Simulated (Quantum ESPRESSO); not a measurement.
The O K edge of atom 3 in LiCuO2 (Pnnm), with 2 Cu at 1.87 Å (bent, 95°, site symmetry m), was computed in 2 ways: full core hole (charged cell) and no core hole. Program and functional: Quantum ESPRESSO XSpectra, PBEsol + U, Lorentzian half width 0.3 eV up to 4 eV, rising linearly to 2.5 eV at 25 eV; cells of 8 and 16 atoms (the run without a hole in the smaller).

Each run is counted from its own lowest empty level or Fermi level and scaled to a mean of 1 over its first 20 eV. (XSpectra's own axis starts at xe0, in the gap; it has been shifted.)

| E (eV) | run 1 | run 2 |
| --- | --- | --- |
| -2.0 | 0.06 | 0.10 |
| -1.4 | 0.10 | 0.18 |
| -0.8 | 0.22 | 0.40 |
| -0.2 | 0.94 | 1.65 |
| 0.4 | 2.22 | 3.96 |
| 1.0 | 0.86 | 1.57 |
| 1.6 | 0.24 | 0.40 |
| 2.2 | 0.12 | 0.19 |
| 2.8 | 0.09 | 0.12 |
| 3.4 | 0.08 | 0.10 |
| 4.0 | 0.08 | 0.11 |
| 4.6 | 0.12 | 0.15 |
| 5.2 | 0.20 | 0.25 |
| 5.8 | 0.35 | 0.39 |
| 6.4 | 0.60 | 0.62 |
| 7.0 | 0.98 | 0.86 |
| 7.6 | 1.39 | 1.06 |
| 8.2 | 1.71 | 1.24 |
| 8.8 | 1.92 | 1.41 |
| 9.4 | 2.00 | 1.59 |
| 10.0 | 2.09 | 1.80 |
| 10.6 | 2.11 | 1.87 |
| 11.2 | 1.94 | 1.79 |
| 11.8 | 1.72 | 1.67 |
| 12.4 | 1.51 | 1.49 |
| 13.0 | 1.30 | 1.28 |
| 13.6 | 1.12 | 1.11 |
| 14.2 | 0.99 | 0.98 |
| 14.8 | 0.91 | 0.91 |
| 15.4 | 0.88 | 0.88 |
| 16.0 | 0.88 | 0.87 |
| 16.6 | 0.86 | 0.85 |
| 17.2 | 0.84 | 0.80 |
| 17.8 | 0.79 | 0.75 |
| 18.4 | 0.75 | 0.71 |
| 19.0 | 0.72 | 0.68 |
| 19.6 | 0.71 | 0.67 |
| 20.2 | 0.70 | 0.64 |
| 20.8 | 0.68 | 0.62 |
| 21.4 | 0.67 | 0.60 |
| 22.0 | 0.66 | 0.60 |
| 22.6 | 0.67 | 0.60 |
| 23.2 | 0.68 | 0.61 |
| 23.8 | 0.70 | 0.62 |
| 24.4 | 0.72 | 0.63 |
| 25.0 | 0.73 | 0.63 |
| 25.6 | 0.74 | 0.63 |
| 26.2 | 0.75 | 0.63 |
| 26.8 | 0.75 | 0.63 |
| 27.4 | 0.76 | 0.64 |
| 28.0 | 0.78 | 0.65 |
| 28.6 | 0.79 | 0.66 |
| 29.2 | 0.81 | 0.67 |
| 29.8 | 0.81 | 0.68 |
| 30.4 | 0.82 | 0.68 |
| 31.0 | 0.82 | 0.68 |
| 31.6 | 0.81 | 0.68 |

Question: Which run is which?

Run 1: full core hole (charged cell) (area from −2 to 6 eV 3.3, main maxima 0.4 eV (2.23) and 10.4 eV (2.13)). Run 2: no core hole (area from −2 to 6 eV 5.7, main maxima 0.4 eV (4.00) and 10.5 eV (1.88)). With each curve scaled to its own mean, the area from −2 to 6 eV with the hole is 3.3 against 5.7, and the centre of weight from −1 to 20 eV moves by +1.0 eV (first and strongest maxima below 20 eV: 0.4 eV (4.00) and 10.5 eV (1.88) without the hole, 0.4 eV (2.23) and 10.4 eV (2.13) with it): the weight at the onset falls, probably as the absorber's own filled states drop away from the neighbours' empty ones and mix less with them.

Measured cost of this study's runs, whether or not they are used above (LiCuO2, cutoff 50 Ry), on shared hosts:

| program | run | level | atoms | k-mesh | core hole | hardware | wall time |
| --- | --- | --- | --- | --- | --- | --- | --- |
| Quantum ESPRESSO's pw.x | SCF | PBEsol+U, spin-polarised | 8 | 5×5×10 | – | 4 MPI ranks of Arm Neoverse V1 | 2.6 min |
| Quantum ESPRESSO's xspectra.x | a stored spectrum broadened anew | PBEsol+U | 8 | 5×4×8 | – | 1 thread of Arm Neoverse V1 | 12 s |
| Quantum ESPRESSO's pw.x | SCF | PBEsol+U, spin-polarised | 16 | 4×4×4 | FCH | 4 MPI ranks of Arm Neoverse V1 | 6.1 min |
| Quantum ESPRESSO's xspectra.x | a stored spectrum broadened anew | PBEsol+U | 16 | 5×5×5 | FCH | 1 thread of Arm Neoverse V1 | 10 s |

Each time is that of one step. Some steps read the files of earlier runs, which need not all be listed here.

[Hosts, paths, dates, database ids (printed as entryN), source tags and the programs' standing remarks are cut or masked in the printed files.]

[Lists of maxima count a maximum above −3 eV only where it reaches 4 % of the highest in the window and stands out from its surroundings by 2 % of it (1.5 % where it reaches 55 %); shoulders and weaker maxima are passed over, and of the rest the first, up to two pre-edge ones and the few strongest are named.]

[This study's Quantum ESPRESSO runs used version 7.5.]
